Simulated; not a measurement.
**Quasiparticle gap of BeTe (F-43m)**

How far does one-shot GW move the PBE gap of BeTe (F-43m)?

Method: PBE, then G0W0 on it, plane waves, PAW.

**The experiments to reproduce.**

- Gap 2.8 eV: absolute (indirect, Gamma to X) gap, second literature value; film (quoted from earlier experiment) (quoted in “The band structure of BeTe - a combined experimental and theoretical study”, 1997, arxiv:cond-mat/9712266).

- Gap 2.7 eV: absolute (indirect, Gamma to X) gap; bulk crystal (quoted from earlier experiment) (quoted in “The band structure of BeTe - a combined experimental and theoretical study”, 1997, arxiv:cond-mat/9712266).

Report form: the programs' logs are mostly left out.

## 1. Starting point

The structure is cubic, space group F-43m (No. 216). The conventional cell has a = 5.663 Å, b = 5.663 Å, c = 5.663 Å, α = 90.00°, β = 90.00°, γ = 90.00°. Nearest to Be lie 4 Te at 2.45 Å. Nearest to Te lie 4 Be at 2.45 Å. Farther neighbours and most contacts between anions are not listed.

The cell and positions are those that the Materials Project relaxed with its own functionals (PBE, PBE+U or r2SCAN), kept fixed. Spin-orbit coupling is left out unless a step names it.

## 2. Bands along the symmetry lines

The cheap functional maps the bands first; the places of the edges decide which points the dearer methods must see.

This step: DFT, PBE, plane waves, PAW; PAW set soft_1.

The input, input.yaml:

```yaml
crystal:
  lattice:
    - [0.0, 2.8314587876, 2.8314587876]
    - [2.8314587876, 0.0, 2.8314587876]
    - [2.8314587876, 2.8314587876, 0.0]
  atoms:
    - { symbol: Be, position: [0.0, 0.0, 0.0] }
    - { symbol: Te, position: [0.75, 0.75, 0.75] }
kpoints:
  mp_grid: { grid: [8, 8, 8] }
  band_path:
    path:
      - [[0.0, 0.0, 0.0], [-0.5, -0.5, 0.0], [-0.375, -0.375, 0.25]]
      - [[-0.375, 0.0, 0.375], [0.0, 0.0, 0.0], [0.0, 0.0, 0.5], [-0.5, -0.25, 0.25], [-0.5, -0.5, 0.0]]
    npoints: 10
hamiltonian:
  xc: pbe
  pseudopotentials: { kind: paw, paw: { folder: soft_1 } }
scf:
  occupations: { method: fermi_dirac, width: 0.02 }
  n_extra_bands: 4
output:
  eigenvalues: true
  write_density: true
  write_potential: true
  elf: true
  volumetric_format: npy
```

On the command line:

```sh
dft run input.yaml --threads 3 --pin off --max-ram 92160MiB --backend cuda --events-out ev --progress --plain --runs-dir out --devices 1 --max-vram 13GiB
```

Run time: 6.4 s. Hardware: 1 × NVIDIA H100 80GB HBM3 (shared by 6 runs) with 3 threads of AMD EPYC 7R13 (Zen 3), shared host; peak memory 0.9 GiB.

This step gave:

```
filled bands         : 9
gap                  : 2.026 eV
valence top at       : Γ
conduction bottom at : X
least direct gap     : 3.641 eV
```

The gap is indirect, with the least direct gap 1.61 eV higher.

The electronic bands at the labelled points (eV, zero at the top of the highest nominally filled band):

| point | band 6 | band 7 | band 8 | band 9 | band 10 | band 11 | band 12 | band 13 |
| --- | --- | --- | --- | --- | --- | --- | --- | --- |
| Γ | -12.19 | 0.00 | 0.00 | 0.00 | 3.64 | 3.64 | 3.64 | 3.70 |
| halfway | -11.47 | -2.86 | -1.63 | -1.63 | 2.64 | 4.40 | 6.43 | 6.43 |
| X | -10.42 | -5.02 | -2.58 | -2.58 | 2.03 | 2.70 | 9.64 | 9.64 |
| halfway | -10.41 | -4.92 | -3.06 | -2.47 | 2.35 | 3.37 | 9.05 | 9.11 |
| U | -10.44 | -4.67 | -3.78 | -2.17 | 2.74 | 5.27 | 7.85 | 8.12 |
| jump to K | -10.44 | -4.67 | -3.78 | -2.17 | 2.74 | 5.27 | 7.85 | 8.12 |
| halfway | -11.41 | -3.47 | -2.21 | -0.65 | 4.04 | 4.68 | 5.20 | 6.25 |
| Γ | -12.19 | 0.00 | 0.00 | 0.00 | 3.64 | 3.64 | 3.64 | 3.70 |
| halfway | -11.65 | -3.26 | -0.65 | -0.65 | 3.29 | 4.50 | 4.50 | 6.96 |
| L | -10.89 | -5.43 | -1.10 | -1.10 | 3.04 | 4.62 | 4.62 | 7.84 |
| halfway | -10.66 | -5.02 | -2.83 | -1.85 | 4.20 | 4.41 | 6.64 | 7.73 |
| W | -10.38 | -4.51 | -3.60 | -3.12 | 5.30 | 5.54 | 5.59 | 6.14 |
| halfway | -10.40 | -4.83 | -3.05 | -2.87 | 3.05 | 3.66 | 8.21 | 8.39 |
| X | -10.42 | -5.02 | -2.58 | -2.58 | 2.03 | 2.70 | 9.64 | 9.64 |

Electrostatic potential energy in the ac plane of a cell with a along [110], b along [-110] and c along [001] of the cube at fractional y = 0.000, with atoms of Be and Te within 0.2 Å of it. With pseudopotentials it is smooth inside the atoms' cores, unlike the true potential.

Ten even steps from '_' (-28 eV) to '@' (11 eV), each cell a mean:
```
__::##@@@@@@@@@@%%++____::##@@@@@@@@@@%%++__
==**%%@@@@@@@@@@@@##++==**%%@@@@@@@@@@@@##++
%%%%@@@@@@@@@@@@@@@@%%%%%%@@@@@@@@@@@@@@@@%%
@@@@@@@@@@@@@@@@@@@@@@@@@@@@@@@@@@@@@@@@@@@@
@@@@@@@@@@@@@@@@@@@@@@@@@@@@@@@@@@@@@@@@@@@@
@@@@@@@@@@@@@@@@@@@@@@@@@@@@@@@@@@@@@@@@@@@@
@@@@@@@@@@@@@@@@@@@@@@@@@@@@@@@@@@@@@@@@@@@@
@@@@@@@@%%%%%%@@@@@@@@@@@@@@@@%%%%%%@@@@@@@@
@@@@@@##++--==**%%@@@@@@@@@@##++--==**%%@@@@
@@@@%%==..--..::##@@@@@@@@%%==..--..::##@@@@
@@@@##..++@@%%..++%%@@@@@@##..++@@%%..++%%@@
@@@@##..++@@%%..==%%@@@@@@##..++@@%%..==%%@@
##%%##==..--::::**%%####%%##==..--::::**%%##
::++####++--==**%%**--::++####++--==**%%**--
__::##%%%%%%%%%%%%==____::##%%%%%%%%%%%%==__
```
Columns run along a (8.0 Å; values clipped at the 3rd and 97th percentile), rows up along c (5.7 Å), edges of the conventional cell, whose origin can differ from the input's. Atoms in or near the plane, at fractional coordinates: Be at (0.50, 0.00), Be at (0.00, 0.00), Te at (0.75, 0.25), Te at (0.25, 0.25).

Valence density in the ac plane of a cell with a along [110], b along [-110] and c along [001] of the cube at fractional y = 0.000, with atoms of Be and Te within 0.2 Å of it. It is the smooth field of the valence electrons, not physical close to the nuclei.

Ten steps, logarithmic in the rise over the least value, from '0' (0 e/Å³) to '9' (15 e/Å³), each cell a mean:
```
1111100111111111001111
1110000001111100000011
1100000001111000000011
1000000000010000000000
0000000000000000000000
0000000000000000000000
0000000000000000000000
0001121100000011211000
0012333210000123332100
0023576421000235764210
0124899631101248996311
1124899632111248996321
1223677432112236774321
1223343322112233433221
0122222221101222222211
```
Columns run along a (8.0 Å), rows up along c (5.7 Å), edges of the conventional cell, whose origin can differ from the input's. Atoms in or near the plane, at fractional coordinates: Be at (0.50, 0.00), Be at (0.00, 0.00), Te at (0.75, 0.25), Te at (0.25, 0.25).

## 3. One-shot GW

Now the one-shot GW correction: screening in the RPA, then the self-energy of the levels asked for. This step takes PAW set soft_1 files.

This step: G0W0 on PBE, plane waves, PAW; PAW set soft_1.

input.yaml, the sections that differ from step 2:

```yaml
kpoints:
  mp_grid: { grid: [6, 6, 6] }
scf:
  occupations: { method: fixed }
gw:
  n_empty_bands: 291
  ecut_chi: 200.0
  qp_bands: [v2, c2]
  qp_kpoints: band_edges
  screening: { model: contour_deformation }
# crystal, hamiltonian: as in step 2
# output: removed
```

The job ended after 35 s (1 × NVIDIA H100 80GB HBM3 (shared by 6 runs) with 3 threads; peak memory 1.3 GiB; 53 s of CPU time).

Numbers from this step:

```yaml
bands_summed: 300
rpa_eps_infinity_on_this_mesh_eigenvalues: 7.331, 7.331, 7.331
plane_waves_in_the_screening_matrix: 283
q_points_in_the_mesh: 216
g0w0_gap_on_the_mesh: 2.914 eV
k_of_the_valence_top: 0, 0, 0
k_of_the_conduction_bottom: 0, -0.5, -0.5
starting_gap_on_the_mesh: 2.025 eV
z_at_the_valence_top: 0.7906
z_at_the_conduction_bottom: 0.8033
least_direct_g0w0_gap_on_the_computed_points: 4.764 eV
```

The gap on the mesh goes from 2.03 eV to 2.91 eV, a correction of +0.89 eV. Between the two edge states, bare exchange in place of the xc potential would open the gap by 5.52 eV, and correlation takes back 4.63 eV.

Limits: finite bands, cutoff and mesh; no spin-orbit coupling. v1 is the top filled band, c1 the lowest empty one. Levels before and after the correction, in eV, zero at the valence-band top of each column:

|  | conduction bottom | valence top |
| --- | --- | --- |
| Kohn-Sham | 2.03 | 0.00 |
| G0W0 | 2.91 | 0.00 |

|  | level | occupation | energy (eV) |
| --- | --- | --- | --- |
| Kohn-Sham | Γ v2-v1 | 2 | 0.000 |
| Kohn-Sham | Γ c1-c2 | 0 | 3.639 |
| Kohn-Sham | (0 -0.5 -0.5) v2-v1 | 2 | -2.579 |
| Kohn-Sham | (0 -0.5 -0.5) c1 | 0 | 2.025 |
| Kohn-Sham | (0 -0.5 -0.5) c2 | 0 | 2.702 |
| G0W0 | Γ v2-v1 | 2 | 0.000 |
| G0W0 | Γ c1-c2 | 0 | 4.764 |
| G0W0 | (0 -0.5 -0.5) v2-v1 | 2 | -2.666 |
| G0W0 | (0 -0.5 -0.5) c1 | 0 | 2.914 |
| G0W0 | (0 -0.5 -0.5) c2 | 0 | 3.630 |

How the two edges are built up, in eV (the quasiparticle level is the starting level plus Σx plus Σc less Vxc):

| run | edge | start | Σx | Σc | Vxc | Z | QP |
| --- | --- | --- | --- | --- | --- | --- | --- |
| G0W0 | valence top | 7.18 | -16.06 | 0.84 | -14.35 | 0.79 | 6.31 |
| G0W0 | conduction bottom | 9.20 | -5.50 | -3.79 | -9.32 | 0.80 | 9.23 |

## 4. Spin-orbit coupling

The many-body steps leave out spin-orbit coupling, so its effect is taken from a two-component run, with twice the bands.

This step: DFT, PBE with spin-orbit coupling, plane waves, PAW; PAW set soft_1.

The input, input.yaml:

```yaml
crystal:
  lattice:
    - [0.0, 2.8314587876, 2.8314587876]
    - [2.8314587876, 0.0, 2.8314587876]
    - [2.8314587876, 2.8314587876, 0.0]
  atoms:
    - { symbol: Be, position: [0.0, 0.0, 0.0] }
    - { symbol: Te, position: [0.75, 0.75, 0.75] }
kpoints:
  mp_grid: { grid: [8, 8, 8] }
  band_path:
    path:
      - [0.0, 0.0, 0.0]
      - [-0.5, -0.5, 0.0]
      - [-0.375, -0.375, 0.25]
      - [-0.375, 0.0, 0.375]
      - [0.0, 0.0, 0.5]
      - [-0.5, -0.25, 0.25]
    npoints: 1
hamiltonian:
  xc: pbe
  pseudopotentials: { kind: paw_fr, paw: { folder: soft_1 } }
scf:
  occupations: { method: fixed }
  n_extra_bands: 8
magnetization:
  noncollinear: true
  spin_orbit: true
output:
  eigenvalues: true
```

It took 11 s on 1 × NVIDIA H100 80GB HBM3 (shared by 6 runs) with 3 threads; peak memory 0.9 GiB; 20 s of CPU time.

Numbers from this step:

```
gap                  : 1.736 eV
valence top at       : Γ
conduction bottom at : X
least direct gap     : 3.312 eV
```

The gap stands −0.29 eV against PBE.

With spin-orbit coupling the PBE gap goes from 2.026 eV to 1.736 eV, a change of −0.290 eV, read at the same corners and edge points and on the mesh. Added to the G0W0 gap, 2.914 eV, it gives 2.623 eV.

## 5. Outcome

```yaml
pbe_gap: 2.03 eV, indirect
g0w0_gap_on_the_mesh: 2.91 eV, from k = Γ to k = (0.000, -0.500, -0.500)
with_the_spin_orbit_change: 2.62 eV
gw_settings: 6×6×6 mesh, 291 empty bands, screening to 200 eV, PAW set soft_1 files
known_limits: not at the basis limit
```

What this shows: G0W0 changes the gap by +0.89 eV, from 2.03 eV to 2.91 eV on the mesh: the valence edge shifts by −0.86 eV and the conduction edge by +0.03 eV on the run's own scale. Z is 0.79 and 0.80 at the edges, as usual for well-defined quasiparticles. The GW step took 35 s, about 5.4 times the 6.4 s of the PBE step. The run is at finite bands, cutoff and mesh; with a second rung (144 bands and 120 eV gave 2.83 eV, 300 bands and 200 eV 2.91 eV), a line in one over the bands estimates the limit at 2.99 eV on this mesh. Against experiment, by G0W0@PBE with the spin-orbit change: the gap of 2.62 eV lies −0.18 eV from the measured 2.8 eV (indirect, quoted 1997); the gap of 2.62 eV lies −0.08 eV from the measured 2.7 eV (indirect, quoted 1997). The step to the limit would move the fundamental gap by +0.08 eV. The calculation has static nuclei and no excitons; a measured gap holds zero-point and thermal motion, which mostly lowers it.

[Paths, hosts, dates, memory and timing lines, banners, echoed tables and standing remarks are left out of the program output.]

[Logs are printed without paths, hosts, clocks, repeated set-up lines and the standing remarks that a program may print on its own settings, such as how far it seeks lower states.]

[Runs of the session that timed out or met a known fault of the program may be left out.]

[Cells called generated may have been cut or substituted from an entry of the Crystallography Open Database or the Materials Project.]

[Hosts, paths, dates, database ids (printed as entryN), source tags and the programs' standing remarks are cut or masked in the printed files.]
